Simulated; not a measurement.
# Sc_Zn in ZnS (F-43m): charge-transition levels and formation energies

Charge states of Sc_Zn in ZnS (F-43m), set against the band edges. Model: a cell of 54 host atoms with 1 Zn taken out and 1 Sc put in.

Main program and level: unnamed code; place-levels on r2SCAN runs: charge-transition levels and formation energies with image-charge correction and potential alignment at the atomic sites; PAW set soft_1.

Experimental background.

For ZnS, zincblende (literature value, sample not described, 19 K), “Electronic, vibrational, and thermodynamic properties of ZnS (zincblende and rocksalt structure)” (2009, arxiv:0911.5022) quotes earlier work: band gap (direct gap E0 at Gamma) 3.85 eV [literature value at 19 K; includes electron-phonon renormalization, which the paper puts …].

### 1. The starting structure

The cell holds 54 atoms: 26 Zn, 27 S and 1 Sc. Cell: a = 11.435 Å, b = 11.435 Å, c = 11.435 Å, α = 60.0°, β = 60.0°, γ = 60.0°. It derives from ZnS (space group F-43m). Nearest the centre at fractional (0.667, 0.333, 0.667): Sc47 at 0.00 Å, S22 at 2.33 Å, S40 at 2.33 Å, S24 at 2.33 Å, S28 at 2.33 Å, Zn43 at 3.81 Å, Zn35 at 3.81 Å, Zn11 at 3.81 Å.

Screening for the image-charge correction: ε∞ = 6.09, ε0 = 9.21, computed on the host (DFPT, PBEsol, on the r2SCAN cell), and a cell off the functional's own equilibrium shifts the ionic part.

The cell's shortest repeat is 11.4 Å.

### 2. What was run first

A transition level is the Fermi level at which two charge states cost the same, so each charge needs its own total energy, at its own relaxed structure.

Random displacements of about 0.05 Å break the site symmetry at the start, so that the relaxation can reach a distorted minimum if there is one. Forces are taken at one point at (¼, ¼, ¼). The cell holds 1 electron more than the neutral one, with a uniform background that keeps it neutral on the whole.

The sampling was tested on the host first: at the k-points planned (1x1x1 shifted 0.25 0.25 0.25) its energy lies 0.049 eV an atom from the dense-mesh value, so the final energies take a denser sampling.

One state's input; the others differ in charge, spin, start and seed, and in occupations where the table says so.

Contents of qm1.relax/input.yaml:

```yaml
crystal:
  lattice:
    - [0.0, 8.08548368, 8.08548368]
    - [8.08548368, 0.0, 8.08548368]
    - [8.08548368, 8.08548368, 0.0]
  atoms:
    - { symbol: Zn, position: [0.0, 0.0, 0.0] }
    - { symbol: S, position: [0.25, 0.25, 0.25] }
[... 2 atom lines left out ...]
    - { symbol: Zn, position: [0.0, 0.0, 0.66666667] }
[... 3 atom lines left out ...]
    - { symbol: Zn, position: [0.0, 0.33333333, 0.33333333] }
    - { symbol: S, position: [0.25, 0.58333333, 0.58333333] }
    - { symbol: Zn, position: [0.0, 0.33333333, 0.66666667] }
[... 10 atom lines left out ...]
    - { symbol: S, position: [0.58333333, 0.25, 0.58333333] }
[... 1 atom line left out ...]
    - { symbol: S, position: [0.58333333, 0.25, 0.91666667] }
    - { symbol: Zn, position: [0.33333333, 0.33333333, 0.0] }
[... 2 atom lines left out ...]
    - { symbol: S, position: [0.58333333, 0.58333333, 0.58333333] }
    - { symbol: Zn, position: [0.33333333, 0.33333333, 0.66666667] }
[... 5 atom lines left out ...]
    - { symbol: Zn, position: [0.33333333, 0.66666667, 0.66666667] }
    - { symbol: S, position: [0.58333333, 0.91666667, 0.91666667] }
    - { symbol: Zn, position: [0.66666667, 0.0, 0.0] }
[... 2 atom lines left out ...]
    - { symbol: S, position: [0.91666667, 0.25, 0.58333333] }
    - { symbol: Zn, position: [0.66666667, 0.0, 0.66666667] }
[... 1 atom line left out ...]
    - { symbol: Zn, position: [0.66666667, 0.33333333, 0.0] }
    - { symbol: S, position: [0.91666667, 0.58333333, 0.25] }
    - { symbol: Zn, position: [0.66666667, 0.33333333, 0.33333333] }
[... 1 atom line left out ...]
    - { symbol: Sc, position: [0.66666667, 0.33333333, 0.66666667] }
[... 3 atom lines left out ...]
    - { symbol: Zn, position: [0.66666667, 0.66666667, 0.33333333] }
[... 1 atom line left out ...]
    - { symbol: Zn, position: [0.66666667, 0.66666667, 0.66666667] }
    - { symbol: S, position: [0.91666667, 0.91666667, 0.91666667] }
  host:
    repeats: [3, 3, 3]
    atoms:
      - { symbol: Zn, position: [0.0, 0.0, 0.0] }
      - { symbol: S, position: [0.75, 0.75, 0.75] }
total_charge: -1
basis:
  ecutwfc: 500
  xc_grid: 2
hamiltonian:
  xc: r2scan
  pseudopotentials: { kind: paw, paw: { folder: soft_1 } }
kpoints:
  mp_grid: { grid: [1, 1, 1], shift: [0.25, 0.25, 0.25] }
scf:
  occupations: { method: fixed }
  max_iter: 80
output:
  forces: true
  charged_corrections:
    epsilon: 6.09
    static_epsilon: 9.21
    defect_position: [0.666667, 0.333333, 0.666667]
relax:
  f_tol: 0.02
  max_steps: 80
  random_displacement: { amplitude: 0.05, seed: 8386 }
checkpoint:
  write: "../qm1.relax.run"
  compress: false
  write_wavefunctions: true
  write_every: 100000
```

Command:

```console
$ dft run input.yaml --threads 4 --pin off --max-ram 15073MiB --backend cpu --events-out ev --progress --plain --runs-dir out
```

Defect states can disperse in a cell of this size, so the energy is taken again at a 2×2×2 shifted mesh, on the relaxed structure.

The run of this state that the levels use, under r2SCAN:

Contents of qm1.point/input.yaml:

```yaml
crystal:
  checkpoint: "../qm1.relax.run"
  host: checkpoint
total_charge: -1
basis:
  ecutwfc: 500
  xc_grid: 2
hamiltonian:
  xc: r2scan
  pseudopotentials: { kind: paw, paw: { folder: soft_1 } }
kpoints:
  mp_grid: { grid: [2, 2, 2], shift: [0.5, 0.5, 0.5] }
scf:
  occupations: { method: fermi_dirac, width: 0.01 }
  max_iter: 80
output:
  forces: true
  eigenvalues: true
  charged_corrections:
    epsilon: 6.09
    static_epsilon: 9.21
    defect_position: [0.666667, 0.333333, 0.666667]
  eigenstates: { localisation: true }
  populations: true
  band_densities: [{ bands: [v1, v1] }, { bands: [c1, c1] }]
  write_density: true
  write_potential: true
  volumetric_format: npy
  elf: true
checkpoint:
  read: "../qm1.relax.run"
  write: "../qm1.point.run"
  compress: false
  write_wavefunctions: false
  write_every: 100000
```

Relaxations under r2SCAN at one point at (¼, ¼, ¼); times on 4 threads of Arm Neoverse V2, shared host:

| charge | moment (μB) | occupations | outcome | steps | largest displacement against the far atoms (Å) | time |
| --- | --- | --- | --- | --- | --- | --- |
| −1 | 0 | fixed | converged | 9 | 0.30 | 6 min |
| −1 | 2 | fixed | converged | 5 | 0.17 | 7.4 min |
| 0 | 1 | fixed | converged | 5 | 0.16 | 7.6 min |
| +1 | 0 | fixed | converged | 4 | 0.12 | 2.1 min |

Single points under r2SCAN at a 2×2×2 shifted mesh; times on 4 threads of Arm Neoverse V2, shared host:

```csv
charge,moment (μB),occupations,outcome,time
−1,0,fermi-dirac,converged,4.2 min
−1,2,fermi-dirac,converged,15 min
0,1,fermi-dirac,converged,8.6 min
+1,0,fermi-dirac,converged,2.9 min
```

Distances (Å) from Sc47 to the nearest atoms after relaxation with r2SCAN:

| charge | moment (μB) | 1. | 2. | 3. | 4. | 5. | 6. |
| --- | --- | --- | --- | --- | --- | --- | --- |
| −1 | 0 | S 2.42 | S 2.43 | S 2.52 | S 2.52 | Zn 3.67 | Zn 3.67 |
| −1 | 2 | S 2.47 | S 2.47 | S 2.48 | S 2.48 | Zn 3.80 | Zn 3.80 |
| 0 | 1 | S 2.47 | S 2.48 | S 2.48 | S 2.49 | Zn 3.83 | Zn 3.83 |
| +1 | 0 | S 2.43 | S 2.43 | S 2.43 | S 2.44 | Zn 3.83 | Zn 3.83 |

### 3. Placing the levels, r2SCAN

A charged cell interacts with its images and the background, and its potential has another zero than the host's. place-levels removes the first by a point-charge model, screened by the static dielectric constant since the ions have relaxed around the charge, and the second by comparing potentials at atoms far from the defect.

The host is a run of the defect-free crystal in the same cutoffs, grids and k-points, so that basis and sampling errors cancel in part in the differences. The host is run in a cell of 2 atoms on a matching mesh. Its band edges are searched through the zone by a band path, so the gap is smaller than, or equal to, that on the mesh. Chemical potentials are energies per atom of Zn (hcp) and Sc (hcp), run with the same functional and cutoff.

Contents of levels.point.yaml:

```yaml
host:
  run: host.point.run
states: [qm1.point.run, qm1_M2.point.run, q0_M1.point.run, qp1.point.run]
geometry_from:
  qm1.point.run: qm1.relax.run
  qm1_M2.point.run: qm1_M2.relax.run
  q0_M1.point.run: q0_M1.relax.run
  qp1.point.run: qp1.relax.run
  host.point.run: host.relax.run
chemical_potentials:
  Zn:
    energy: -3325.676395
    dataset: "<sha256 of the dataset>"
  Sc:
    energy: -2140.560492
    dataset: <sha256 of the dataset>
epsilon: 6.09
static_epsilon: 9.21
vertical:
  - { from: qm1.point.run, to: qm1.point_neutral.run }
  - { from: qm1_M2.point.run, to: qm1_M2.point_neutral.run }
  - { from: qp1.point.run, to: qp1.point_neutral.run }
```

Command:

```console
$ dft place-levels levels.point.yaml -- --threads 4 --pin off --max-ram 15073MiB
```

Numbers of over 12 decimals in the logs are rounded to 6 here.

The program printed:

```text
[... repeated set-up lines and file paths are left out, and long positions are rounded to six places ...]
(+1/0) 2.688 eV above the valence edge, 0.008 eV under the conduction edge
(0/-1) 2.696 eV above the valence edge (+3.711 eV without the band-filling correction), 0.000 eV under the conduction edge
formation energy of charge +1: -3.083 eV with the Fermi level at the valence edge
formation energy of charge 0: -0.395 eV with the Fermi level at the valence edge
formation energy of charge -1: +2.301 eV with the Fermi level at the valence edge
vertical -1 to 0: no energy, since no alignment is typed
  the change from vertical[0].from (qm1.point.run) to vertical[0].to (qm1.point_neutral.run): by its potential at epsilon 6.09 it stands at 0.595 0.262 0.761, with an rms radius of about 5.4 Å (3.2 3.2 3.0 Å across the planes of the cell's vectors); [...]
vertical -1 to 0: no energy, since no alignment is typed
  the change from vertical[1].from (qm1_M2.point.run) to vertical[1].to (qm1_M2.point_neutral.run): by its potential at epsilon 6.09 it stands at 0.649 0.309 0.620, with an rms radius of about 3.6 Å (2.2 2.2 1.9 Å across the planes of the cell's vectors); [...]
vertical +1 to 0: no energy, since no alignment is typed
  the change from vertical[2].from (qp1.point.run) to vertical[2].to (qp1.point_neutral.run): by its potential at epsilon 6.09 it stands at 0.639 0.307 0.638, with an rms radius of about 2.2 Å (1.3 1.3 1.3 Å across the planes of the cell's vectors); [...]
  edges by r2scan, gap 2.696 eV; the host is sampled to repeats of 22.87 Å
  the defect's cells are sampled to repeats of 22.87 Å, like sampling
  charge +1: -113126.7664 eV with its correction of +0.293 eV, at epsilon 9.21, aligned at sites: +0.0714 eV, mean over 19 atomic sites at or beyond 5.72 Å from the defect at [0.6667, 0.3333, 0.6667], with +0.000000 for the charge's moments and without [...]
  charge 0: +0.000 eV for its dipole among its images, +0.000 omitted
  states[2] (q0_M1.point.run): levels filled in part (TS 0.003 eV): its energy is of no whole electron's
  charge -1: -113109.1838 eV with its correction of +0.088 eV, at epsilon 9.21, aligned at sites: +0.1332 eV, mean over 19 atomic sites at or beyond 5.72 Å from the defect at [0.6667, 0.3333, 0.6667], with +0.000000 for the charge's moments and without [...]
  states[1] (qm1_M2.point.run): levels filled in part (TS 0.003 eV): its energy is of no whole electron's
  charge -1: states[0] (qm1.point.run) stands 0.084 eV higher, with a moment of 0.00 μB against 2.00
  states[0] (qm1.point.run): levels filled in part (TS 0.008 eV): its energy is of no whole electron's
  of states[2] (q0_M1.point.run): stability_check_not_made
  of states[1] (qm1_M2.point.run): it parts from the run at its places by a charge that spreads by about 2.2 Å along one vector (1.6 Å or more is wide), by its potential at epsilon 6.09, taken for that of held ions (one typed too small widens it), where the [...]
  of states[0] (qm1.point.run): it parts from the run at its places by a charge that spreads by about 3.2 Å along one vector (1.6 Å or more is wide), by its potential at epsilon 6.09, taken for that of held ions (one typed too small widens it), where the cell [...]
  vertical[0].from (qm1.point.run): levels filled in part (TS 0.008 eV): its energy is of no whole electron's
  of vertical[0].from (qm1.point.run): it parts from the run at its places by a charge that spreads by about 3.2 Å along one vector (1.6 Å or more is wide), by its potential at epsilon 6.09, taken for that of held ions (one typed too small widens it), where [...]
  vertical[0].to (qm1.point_neutral.run): levels filled in part (TS 0.004 eV): its energy is of no whole electron's
  of vertical[0].to (qm1.point_neutral.run): stability_check_not_made
  vertical[1].from (qm1_M2.point.run): levels filled in part (TS 0.003 eV): its energy is of no whole electron's
  of vertical[1].from (qm1_M2.point.run): its moments are held at its close (magnetization.spin_locking), by a field of 0.280 eV a Bohr magneton, and its energy and levels are of the state that this holds: a run that lets them go can end lower; [...]
  vertical[1].to (qm1_M2.point_neutral.run): levels filled in part (TS 0.003 eV): its energy is of no whole electron's
  of vertical[1].to (qm1_M2.point_neutral.run): stability_check_not_made
  of vertical[2].to (qp1.point_neutral.run): its moments are held at its close (magnetization.spin_locking), by a field of 0.034 eV a Bohr magneton, and its energy and levels are of the state that this holds: a run that lets them go can end lower; [...]
```

Wall time 0.39 s (4 threads of Arm Neoverse V2, shared host).

Under r2SCAN the gap is 2.70 eV, (+1/0) 2.69, (0/−1) 2.70 (with band filling) eV.

Levels between the charges placed, in eV above the valence top:

```csv
,gap (eV),(+1/0),(0/−1)
r2SCAN,2.70,2.69,2.70
```

Corrections by state:

| charge | moment (μB) | image terms and alignment (eV) | band filling (eV) | ε used | over the lowest of its charge, as the program ranks them, band filling apart (eV) |
| --- | --- | --- | --- | --- | --- |
| +1 | 0.0 | 0.293 | - | 9.21 | 0.000 |
| 0 | 1.0 | 0.000 | - | - | 0.000 |
| −1 | 2.0 | 0.088 | -1.015 | 9.21 | 0.000 |
| −1 | 0.0 | 0.058 | - | 9.21 | 0.084 |

The charged structures listed were also run neutral, and place-levels reads from each pair, by the potential or the spins, how wide the charge is by which they differ; that can be the carrier of either run.

```
charge  rms radius (Å)  spread where it is widest against the cell (Å)  wide from (Å)  reading
    +1             2.2                                            1.32           1.62   narrow
    −1             3.6                                            2.20           1.62     wide
```

The neutral runs of these pairs need not share the spin of the lowest neutral state, and very wide values only mean spread over the cell.

From the program's caveats on the states, each cut to its opening words:

- charge 0 (1 μB), −1 (2 μB): flagged: stability check not made
- charge −1 (2 μB): it parts from the run at its places by a charge that spreads by about 2.2 Å along one vector (1.6 Å or more is wide), by its potential at epsilon 6.09, taken [...]
- charge −1 (2 μB): a band-filling correction moves a carrier to the host's band edge, which changes its energy by -1.015 eV
- charge −1 (2 μB): its alignment with the host at atomic sites is doubtful: the mean over the far sites moves by +0.0714 eV from their farther parts to their nearer, more than [...]
- charge −1 (2 μB): the host's ions (past the first shell or, of a walk that freed a part, those that it held) aren't shown at rest: they stand up to 0.057 Å off their sites, 1.38 [...]
- charge −1 (2 μB): its moments are held at its close (magnetization.spin_locking), by a field of 0.280 eV a Bohr magneton, and its energy and levels are of the state that this [...]
- charge −1: it parts from the run at its places by a charge that spreads by about 3.2 Å along one vector (1.6 Å or more is wide), by its potential at epsilon 6.09, taken [...]
- charge −1: its alignment with the host at atomic sites is doubtful: the mean over the far sites moves by +0.0629 eV from their farther parts to their nearer, more than [...]
- charge −1: the host's ions (past the first shell or, of a walk that freed a part, those that it held) aren't shown at rest: they stand up to 0.083 Å off their sites, 1.26 [...]

Chemical potentials of the elements' reference phases, run alike. Formation energies (elemental references), with the Fermi level at the valence top and at the conduction bottom (gap 2.70 eV):

| charge | at valence top (eV) | at conduction bottom (eV) | correction included (eV) |
| --- | --- | --- | --- |
| +1 | -3.08 | -0.39 | 0.29 |
| 0 | -0.39 | -0.39 | 0.00 |
| −1 | 2.30 | -0.39 | -0.93 |

```tsv
Fermi level (eV)	lowest formation energy (eV)
0.00	-3.08
0.24	-2.84
0.49	-2.59
0.73	-2.35
0.98	-2.10
1.22	-1.86
1.47	-1.61
1.72	-1.37
1.96	-1.12
2.21	-0.88
2.45	-0.63
2.70	-0.39
```

(Part 1 of 2 ends here.)

[Logs are printed without paths, hosts, clocks, repeated set-up lines and the standing remarks that a program may print on its own settings, such as how far it seeks lower states.]

[Hosts, paths, dates, database ids (printed as entryN), source tags and the programs' standing remarks are cut or masked in the printed files.]

[Where a table of states has a column of steps, it counts the stored structures, which are thinned; the runs took as many ionic steps or more.]

[A defect's name tells the site on which it was built; relaxed atoms can leave that site.]

[For some hosts the program warned that the k-mesh of the response run may be too coarse for force constants and the static dielectric constant; such warnings are not shown here.]
